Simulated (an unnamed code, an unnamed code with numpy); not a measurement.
# Band extrema and thermoelectric coefficients of BAs, part 2 of 2

How do electrons and holes move in BAs? Find the band edges, their curvature and the transport coefficients against doping.

unnamed code; DFT LDA, scalar-relativistic, plane waves, PAW.

So far, gap on the ground-state mesh (eV): step 2 (a first look on a coarse mesh) 1.23; step 3 (relaxing the structure) 1.10; step 4 (tighter thresholds) 1.10. The relaxed cell has a = 4.732 Å (conventional setting).

## 6. Locating the extrema

An extremum need not lie on a mesh point. Small steps around each candidate give slope and curvature, and a Newton step moves towards the true extremum.

input.yaml reads:

```yaml
crystal:
  lattice:
    - [0.0, 2.3660399277, 2.3660399277]
    - [2.3660399277, 0.0, 2.3660399277]
    - [2.3660399277, 2.3660399277, 0.0]
  atoms:
    - { symbol: B, position: [0.0, 0.0, 0.0] }
    - { symbol: As, position: [0.75, 0.75, 0.75] }
kpoints:
  mp_grid: { grid: [10, 10, 10] }
hamiltonian:
  xc: lda
scf:
  occupations: { method: gaussian, width: 0.01 }
  n_extra_bands: 8
output:
  eigenvalues: true
  eigenstates:
    kpoints:
      - [0.0, 0.388888889, 0.388888889]
      - [0.0, 0.41294515, 0.41294515]
      - [0.024056261, 0.388888889, 0.41294515]
      - [0.024056261, 0.41294515, 0.388888889]
      - [0.017010345, 0.405899234, 0.42290958]
      - [-0.017010345, 0.405899234, 0.388888889]
      - [0.017010345, 0.42290958, 0.405899234]
      - [-0.017010345, 0.388888889, 0.405899234]
      - [0.034020691, 0.405899234, 0.405899234]
      - [0.0, 0.371878543, 0.405899234]
      - [0.0, 0.364832628, 0.364832628]
      - [-0.024056261, 0.388888889, 0.364832628]
      - [-0.024056261, 0.364832628, 0.388888889]
      - [-0.017010345, 0.371878543, 0.354868198]
      - [0.017010345, 0.371878543, 0.388888889]
      - [-0.017010345, 0.354868198, 0.371878543]
      - [0.017010345, 0.388888889, 0.371878543]
      - [-0.034020691, 0.371878543, 0.371878543]
      - [0.0, 0.405899234, 0.371878543]
checkpoint:
  read: start.run
  write: ck
  compress: false
  write_wavefunctions: false
  write_every: 100000
```

On the command line:

```sh
$ dft run input.yaml --threads 16 --pin off --max-ram 61440MiB --backend cuda --events-out ev --progress --plain --runs-dir out
```

Numbers of over 12 decimals in the logs are rounded to 6 here.

The program printed:

```text
[...]
GPU FFT provider: cuFFT
GPU libraries: cuBLAS 13.8.1, cuFFT 12.4.0, cuSOLVER 12.3.2
[...]
Crystal: 2 atoms, lattice volume = 26.491 Å³
Basis set: ecut = 420 eV, 531 PW (Γ)
Bands: 17, of which v1, the nominal top of the filled ones, is band 9 counted from 1 (8 counted from 0)
Symmetry: 24 space group operations
[...]
k-points: 47 of 1000 (time reversal used)
[...]
GPU buffer pool allocated for 13824 grid points (all kernels)
[...]
SCF iter   2: F=-4923.528726 eV  HF=-4923.528726 eV  |F-HF|=9.09e-13  |Δ(HF+E_count)|=   6.84e-9  Δρ=7.36e-8  dr2=1.20e-12  ethr=1.00e-12  ⟨swp⟩=4.2  Hψ=3167  notcnv=0
SCF 1 converged in 2 iterations: F = -4923.528726 eV  dr2 = 1.20e-12
[...]
SCF converged after 2 iterations
Free energy (F): -4923.528726 eV
[...]
Internal energy: -4923.528726 eV  (E = F + TS)
E sigma→0 (E₀):  -4923.528726 eV
Fermi energy:    11.849007 eV
[...]
--- Band table (eV; the first three rows and the last of 47) ---
  k-point 0: bands = [... 5 lower, -4.3542, 11.2967, 11.2967, 11.2967, 14.5866, 14.5866, 14.5866, 16.3076, ... 4 higher]
  k-point 1: bands = [... 5 lower, -4.1863, 9.8897, 10.9860, 10.9860, 14.7745, 14.9947, 14.9947, 17.1234, ... 4 higher]
  k-point 2: bands = [... 5 lower, -3.6908, 7.4866, 10.3972, 10.3972, 14.6092, 15.7252, 15.7252, 18.6465, ... 4 higher]
  k-point 46: bands = [... 5 lower, 0.0645, 3.1779, 5.7658, 6.0233, 15.8106, 16.1564, 19.2742, 19.2768, ... 4 higher]
```

It took 1.8 s on 1 × NVIDIA GB200 with 16 threads of Arm Neoverse V2, shared host; peak memory 1 GiB; 2.1 s of CPU time.

## 7. Search between mesh points

input.yaml, the sections that differ from step 6:

```yaml
output:
  eigenvalues: true
  eigenstates:
    kpoints:
      - [0.0, 0.400948072, 0.400948072]
      - [0.0, 0.408966826, 0.408966826]
      - [0.008018754, 0.400948072, 0.408966826]
      - [0.008018754, 0.408966826, 0.400948072]
      - [0.005670115, 0.406618187, 0.412288302]
      - [-0.005670115, 0.406618187, 0.400948072]
      - [0.005670115, 0.412288302, 0.406618187]
      - [-0.005670115, 0.400948072, 0.406618187]
      - [0.01134023, 0.406618187, 0.406618187]
      - [0.0, 0.395277957, 0.406618187]
      - [0.0, 0.392929318, 0.392929318]
      - [-0.008018754, 0.400948072, 0.392929318]
      - [-0.008018754, 0.392929318, 0.400948072]
      - [-0.005670115, 0.395277957, 0.389607842]
      - [0.005670115, 0.395277957, 0.400948072]
      - [-0.005670115, 0.389607842, 0.395277957]
      - [0.005670115, 0.400948072, 0.395277957]
      - [-0.01134023, 0.395277957, 0.395277957]
      - [0.0, 0.406618187, 0.395277957]
# crystal, kpoints, hamiltonian, scf, checkpoint: as in step 6
```

The program printed:

```text
[...]
GPU FFT provider: cuFFT
GPU libraries: cuBLAS 13.8.1, cuFFT 12.4.0, cuSOLVER 12.3.2
[...]
Crystal: 2 atoms, lattice volume = 26.491 Å³
Basis set: ecut = 420 eV, 531 PW (Γ)
Bands: 17, of which v1, the nominal top of the filled ones, is band 9 counted from 1 (8 counted from 0)
Symmetry: 24 space group operations
[...]
k-points: 47 of 1000 (time reversal used)
[...]
--- Band table (eV; the first three rows and the last of 47) ---
  k-point 0: bands = [... 5 lower, -4.3542, 11.2967, 11.2967, 11.2967, 14.5866, 14.5866, 14.5866, 16.3076, ... 4 higher]
  k-point 1: bands = [... 5 lower, -4.1863, 9.8897, 10.9860, 10.9860, 14.7745, 14.9947, 14.9947, 17.1234, ... 4 higher]
  k-point 2: bands = [... 5 lower, -3.6908, 7.4866, 10.3972, 10.3972, 14.6092, 15.7252, 15.7252, 18.6465, ... 4 higher]
  k-point 46: bands = [... 5 lower, 0.0645, 3.1779, 5.7658, 6.0233, 15.8106, 16.1564, 19.2742, 19.2768, ... 4 higher]
[key lines of the parts left out:]
SCF converged after 2 iterations
Free energy (F): -4923.528726 eV
Fermi energy:    11.849007 eV
```

It took 1.4 s on 1 × NVIDIA GB200 with 16 threads; peak memory 1 GiB.

## 8. Effective masses

The curvature is taken from levels at small steps around each extremum, in 13 directions and at two step lengths.

input.yaml, the sections that differ from step 7:

```yaml
output:
  eigenvalues: true
  eigenstates:
    kpoints:
      - [0.0, 0.401475908, 0.401475908]
      - [0.0, 0.404488443, 0.404488443]
      - [0.003012536, 0.401475908, 0.404488443]
      - [0.003012536, 0.404488443, 0.401475908]
      - [0.002130184, 0.403606092, 0.405736277]
      - [-0.002130184, 0.403606092, 0.401475908]
      - [0.002130184, 0.405736277, 0.403606092]
      - [-0.002130184, 0.401475908, 0.403606092]
      [... 98 more points cut here ...]
# crystal, kpoints, hamiltonian, scf, checkpoint: as in step 7
```

The program printed:

```text
[...]
GPU FFT provider: cuFFT
GPU libraries: cuBLAS 13.8.1, cuFFT 12.4.0, cuSOLVER 12.3.2
[...]
Crystal: 2 atoms, lattice volume = 26.491 Å³
Basis set: ecut = 420 eV, 531 PW (Γ)
Bands: 17, of which v1, the nominal top of the filled ones, is band 9 counted from 1 (8 counted from 0)
Symmetry: 24 space group operations
[...]
k-points: 47 of 1000 (time reversal used)
[...]
GPU buffer pool allocated for 13824 grid points (all kernels)
[...]
SCF iter   2: F=-4923.528726 eV  HF=-4923.528726 eV  |F-HF|=9.09e-13  |Δ(HF+E_count)|=   6.84e-9  Δρ=7.36e-8  dr2=1.20e-12  ethr=1.00e-12  ⟨swp⟩=4.2  Hψ=3167  notcnv=0
SCF 1 converged in 2 iterations: F = -4923.528726 eV  dr2 = 1.20e-12
[...]
SCF converged after 2 iterations
Free energy (F): -4923.528726 eV
[...]
Internal energy: -4923.528726 eV  (E = F + TS)
E sigma→0 (E₀):  -4923.528726 eV
Fermi energy:    11.849007 eV
[...]
--- Band table (eV; the first three rows and the last of 47) ---
  k-point 0: bands = [... 5 lower, -4.3542, 11.2967, 11.2967, 11.2967, 14.5866, 14.5866, 14.5866, 16.3076, ... 4 higher]
  k-point 1: bands = [... 5 lower, -4.1863, 9.8897, 10.9860, 10.9860, 14.7745, 14.9947, 14.9947, 17.1234, ... 4 higher]
  k-point 2: bands = [... 5 lower, -3.6908, 7.4866, 10.3972, 10.3972, 14.6092, 15.7252, 15.7252, 18.6465, ... 4 higher]
  k-point 46: bands = [... 5 lower, 0.0645, 3.1779, 5.7658, 6.0233, 15.8106, 16.1564, 19.2742, 19.2768, ... 4 higher]
```

Run time: 2.1 s. Hardware: 1 × NVIDIA GB200 with 16 threads; peak memory 1 GiB; 2.2 s of CPU time.

Numbers from this step:

```
gap                             : 1.105 eV
least direct gap at the extrema : 3.290 eV
```

Principal masses from central differences at 0.008 and 0.03 1/Å; none where several bands meet, where no mass tensor could be fitted or where the gap at the point is too small for a parabola. Band extrema:

```csv
band,point,k1,k2,k3,valleys in the zone,degeneracy,E - E_VBM (eV),direct gap there (eV),m1 (m_e),m2 (m_e),m3 (m_e),DOS mass of one valley (m_e),conductivity mass (m_e),non-parabolicity (1/eV)
conduction,"(0,0.4,0.4)",0,0.4015,0.4015,6,1,1.105,5.068,0.213,0.213,1.1,0.369,0.291,-
valence,"(0,0,0)",0,0,0,1,3,0,3.29,-,-,-,-,-,-
```

Cartesian directions of the cell. Directional masses, by row:

```csv
band,point,branch from the edge,offset from the edge (eV),m along 100 (m_e),m along 010 (m_e),m along 001 (m_e),m along 110 (m_e),m along 101 (m_e),m along 011 (m_e),m along 111 (m_e)
conduction,"(0,0.4,0.4)",1,0,1.1,0.213,0.213,0.357,0.357,0.213,0.291
valence,"(0,0,0)",1,0,0.238,0.238,0.238,1.91,1.91,1.91,0.553
valence,"(0,0,0)",2,0,0.229,0.229,0.229,0.229,0.229,0.229,0.553
valence,"(0,0,0)",3,0,0.229,0.229,0.229,0.124,0.124,0.124,0.107
```

The refined gap is 1.105 eV, within a few meV of the value on the ground-state mesh. The valence top is threefold here, which spin–orbit coupling would split.

## 9. Boltzmann transport at constant relaxation time

The bands are interpolated by star functions and summed on a fine mesh. With rigid bands and one relaxation time τ, the Seebeck coefficient is free of τ and the conductivities scale with it.

This step: DFT LDA, scalar-relativistic, plane waves, PAW (unnamed code with numpy post-processing).

Numbers from this step:

| Property | Result |
| --- | --- |
| hole density-of-states mass at 300 K | 0.754 m_e, all valleys |
| electron density-of-states mass at 300 K | 1.2 m_e, all valleys; rough where light |
| gap used | 1.105 eV |

Rigid bands, constant relaxation time; rows that the mesh does not resolve are left out; x, y and z agree. Transport, by row, the first 40 of 47 rows:

```csv
T (K),"doping (cm^-3, + holes)",mu - E_VBM (eV),S x (uV/K),sigma/tau x (1/(Ω m s)),kappa_e/tau x (W/(m K s)),S² sigma/tau x (W/(m K² s)),"R_H, B along z (cm³/C)",Lorenz number (1e-8 V²/K²),conductivity mass (m_e),minority/majority carriers,mean S with tau ~ 1/DOS (uV/K)
300,-1.00e21,1.371,-40.9,7.53e19,5.46e14,1.26e11,-0.00452,2.41,0.374,1.50e-25,-15.3
300,-3.00e20,1.23,-80.8,2.56e19,1.70e14,1.67e11,-0.0174,2.21,0.33,1.20e-22,-48.6
300,-1.00e20,1.159,-141.8,8.97e18,5.54e13,1.80e11,-0.0538,2.06,0.314,5.60e-21,-97.9
300,-3.00e19,1.11,-228.9,2.76e18,1.61e13,1.44e11,-0.181,1.95,0.307,1.20e-19,-176.6
300,-1.00e19,1.076,-318,9.26e17,5.30e12,9.36e10,-0.546,1.91,0.304,1.40e-18,-262.8
300,-3.00e18,1.043,-419.6,2.79e17,1.58e12,4.91e10,-1.82,1.89,0.303,1.60e-17,-363.4
300,-1.00e18,1.014,-513.7,9.30e16,5.27e11,2.45e10,-5.47,1.89,0.303,1.50e-16,-457.1
300,-1.00e17,0.9546,-711.9,9.30e15,5.26e10,4.71e9,-54.7,1.89,0.303,1.50e-14,-655.1
300,1.00e17,0.1318,672.8,9.38e15,6.82e10,4.25e9,63.7,2.42,0.3,1.50e-14,598.3
300,1.00e18,0.0717,475,9.41e16,6.86e11,2.12e10,6.36,2.43,0.3,1.50e-16,399.9
300,3.00e18,0.0421,381.5,2.84e17,2.08e12,4.13e10,2.11,2.44,0.298,1.60e-17,305.4
300,1.00e19,0.0067,282.6,9.64e17,7.16e12,7.70e10,0.619,2.48,0.292,1.20e-18,202.8
300,1.00e20,-0.0882,139.2,1.01e19,6.76e13,1.95e11,0.0545,2.24,0.28,3.00e-21,57.2
300,3.00e20,-0.1591,77.6,2.92e19,1.83e14,1.75e11,0.0166,2.09,0.29,6.50e-23,60
300,1.00e21,-0.3331,29.3,8.67e19,6.18e14,7.43e10,0.00466,2.37,0.325,2.30e-26,17.7
600,-1.00e21,1.359,-83.1,7.45e19,1.04e15,5.14e11,-0.00442,2.33,0.378,2.20e-13,-40.6
600,-3.00e20,1.21,-144.8,2.46e19,3.07e14,5.16e11,-0.0168,2.08,0.344,1.30e-11,-95.5
600,-1.00e20,1.122,-223.3,8.51e18,1.00e14,4.25e11,-0.0521,1.96,0.331,2.10e-10,-168.6
600,-3.00e19,1.048,-320.5,2.59e18,2.97e13,2.66e11,-0.175,1.91,0.326,2.90e-9,-262.7
600,-1.00e19,0.988,-413.2,8.68e17,9.87e12,1.48e11,-0.528,1.89,0.325,2.80e-8,-354.3
600,-3.00e18,0.9245,-516.2,2.61e17,2.96e12,6.95e10,-1.76,1.89,0.324,3.20e-7,-457
600,-1.00e18,0.8674,-610.6,8.70e16,9.86e11,3.24e10,-5.29,1.89,0.324,2.90e-6,-551.3
600,-1.00e17,0.7482,-808.2,8.71e15,1.08e11,5.69e9,-52.8,2.06,0.324,2.90e-4,-748.5
600,1.00e17,0.3274,790.5,9.70e15,1.22e11,6.06e9,54.9,2.1,0.29,2.90e-4,701.5
600,1.00e18,0.2081,592.9,9.70e16,1.14e12,3.41e10,5.49,1.96,0.29,2.90e-6,503.7
600,3.00e18,0.1508,498.6,2.91e17,3.42e12,7.24e10,1.83,1.96,0.29,3.20e-7,409.7
600,1.00e19,0.0867,396.2,9.71e17,1.14e13,1.52e11,0.546,1.95,0.29,2.80e-8,308.4
600,3.00e19,0.025,305.1,2.92e18,3.37e13,2.72e11,0.18,1.92,0.29,2.80e-9,220.9
600,1.00e20,-0.0522,210.7,9.68e18,1.08e14,4.30e11,0.0521,1.86,0.291,1.90e-10,141.9
600,3.00e20,-0.145,130,2.83e19,3.20e14,4.78e11,0.0165,1.89,0.299,1.10e-11,94.8
600,1.00e21,-0.3271,59,8.54e19,1.15e15,2.98e11,0.00475,2.24,0.33,9.30e-14,36.4
900,-1.00e21,1.341,-120.6,7.36e19,1.48e15,1.07e12,-0.00431,2.24,0.383,3.70e-9,-69.7
900,-3.00e20,1.176,-195.1,2.36e19,4.42e14,8.99e11,-0.016,2.08,0.358,1.00e-7,-136.4
900,-1.00e20,1.067,-279.5,8.09e18,1.46e14,6.32e11,-0.0497,2,0.348,1.30e-6,-217.9
900,-3.00e19,0.9643,-379.3,2.45e18,4.35e13,3.53e11,-0.167,1.97,0.345,1.60e-5,-316.3
900,-1.00e19,0.8765,-472.6,8.20e17,1.48e13,1.83e11,-0.503,2.01,0.344,1.50e-4,-409
900,-3.00e18,0.7824,-572.9,2.47e17,5.53e12,8.11e10,-1.67,2.49,0.343,0.0017,-508.1
900,-1.00e18,0.6979,-641.9,8.47e16,4.96e12,3.49e10,-4.71,6.51,0.338,0.015,-568.4
900,-1.00e17,0.5647,-244.5,2.27e16,1.34e13,1.36e9,-4.66,65.3,-,0.45,-82.4
900,1.00e17,0.5031,318.5,2.39e16,1.27e13,2.43e9,9.75,59,-,0.45,397.6
```

Mean of the diagonal. Seebeck coefficient against p-type doping:

```csv
p-type doping (cm^-3),300 K (μV/K),600 K (μV/K),900 K (μV/K)
1.0e17,673,790,318
1.0e18,475,593,624
3.0e18,382,499,550
1.0e19,283,396,449
3.0e19,-,305,355
1.0e20,139,211,255
3.0e20,77.6,130,168
1.0e21,29.3,59,87.5
```

The density of states by energy, zero at the valence-band maximum; read off at these points:

```csv
energy (eV),density of states (states/eV/cell)
-1.50,0.514
-1.40,0.449
-1.30,0.424
-1.20,0.383
-1.10,0.343
-1.00,0.26
-0.90,0.255
-0.80,0.25
-0.70,0.222
-0.60,0.198
-0.50,0.176
-0.40,0.149
-0.30,0.0970
-0.20,0.113
-0.10,0.065
0.00,0.005
0.10,0
0.20,0
0.30,0
0.40,0
0.50,0
0.60,0
0.70,0
0.80,0
0.90,0
1.00,0
1.10,0.005
1.20,0.0750
1.30,0.119
1.40,0.162
1.50,0.258
1.60,0.298
1.70,0.340
1.80,0.335
1.90,0.416
2.00,0.442
2.10,0.488
2.20,0.473
2.30,0.498
2.36,0.587
2.40,0.587
2.44,0.594
2.48,0.652
2.50,0.635
2.54,0.668
2.58,0.676
2.60,0.641
```

The hot, lightly doped rows show conduction by both carriers. Its onset is set by the gap, which a semilocal level does not get right.

Settings: bands on 18×18×18 points, 1247 star functions (5 a point), sums on 108×108×108; no shift of the gap.

The thermal density-of-states mass of electrons, 1.2 mₑ, agrees with 1.2 mₑ from the curvature and the valley count.

## 10. What came out

| Property | Result |
| --- | --- |
| gap | 1.105 eV, indirect |
| valence-band maximum | k = (0, 0, 0) |
| conduction-band minimum | k = (0, 0.4, 0.4) |
| electron masses (mₑ) | 0.213, 0.213, 1.1 |
| electron valleys | 6 |
| hole masses along [100], from the top branch down (mₑ) | 0.238, 0.229, 0.229 |
| hole masses along [111], from the top branch down (mₑ) | 0.553, 0.553, 0.107 |
| Seebeck coefficient at 300 K, n-type 1e19 cm⁻³ (x, y, z) | -318, -318, -318 µV/K |
| Seebeck coefficient at 300 K, p-type 1e19 cm⁻³ (x, y, z) | 283, 283, 283 µV/K |

BAs has an indirect gap of 1.10 eV at this level, from k = (0, 0, 0) to k = (0, 0.4, 0.4), with conductivity masses of 0.29 mₑ (from the curvature) for electrons and 0.3 mₑ (thermal average) for holes. The conduction valley is strongly anisotropic: its heaviest mass is 5.2 times its lightest. The valence top is 3-fold degenerate, so holes have several branches whose masses depend on direction. Spin–orbit coupling, left out here, would split a branch off, which lowers the hole density of states and the p-type Seebeck coefficient. At 1e20 cm⁻³ and 300 K the power factor over τ is about equal for electrons and holes. At low doping and high temperature, carriers excited across this gap cut the Seebeck coefficient and raise the Lorenz number. Between 1e17 and 1e18 cm⁻³ the Seebeck coefficient of holes falls by 198 µV/K, the (k/e) ln 10 = 198 µV/K a decade of a non-degenerate gas. At 300 K and 1e18 cm⁻³ the holes give a Lorenz number of 2.43e-8 V²/K², against 1.86e-8 for one parabolic band: non-parabolic or further bands raise it, and so does an edge that the interpolation resolves poorly, so the value is rough. Semilocal functionals usually give gaps that are too small, and light masses that are too light along with them. Spin–orbit coupling is left out, which can shift and split bands of the heavier elements.

Comparison with the measured values:

| quantity | measured | LDA |
| --- | --- | --- |
| band gap (direct gap) (eV) | 4.12 | 3.29 (-0.83 eV) |

Measured values from arxiv:1911.04914 (2019).

Verdict: The band gap is off by -0.83 eV: a clear miss. Local and semilocal functionals usually give gaps below the measured ones. An optical gap can lie under the band gap by the exciton's binding. Zero-point and thermal motion shift the measured gap.

[Launcher and loader lines and one remark on files are left out of these logs.]

[Logs are printed without paths, hosts, clocks, repeated set-up lines and the standing remarks that a program may print on its own settings, such as how far it seeks lower states.]

[Hosts, paths, dates, database ids (printed as entryN), source tags and the programs' standing remarks are cut or masked in the printed files.]
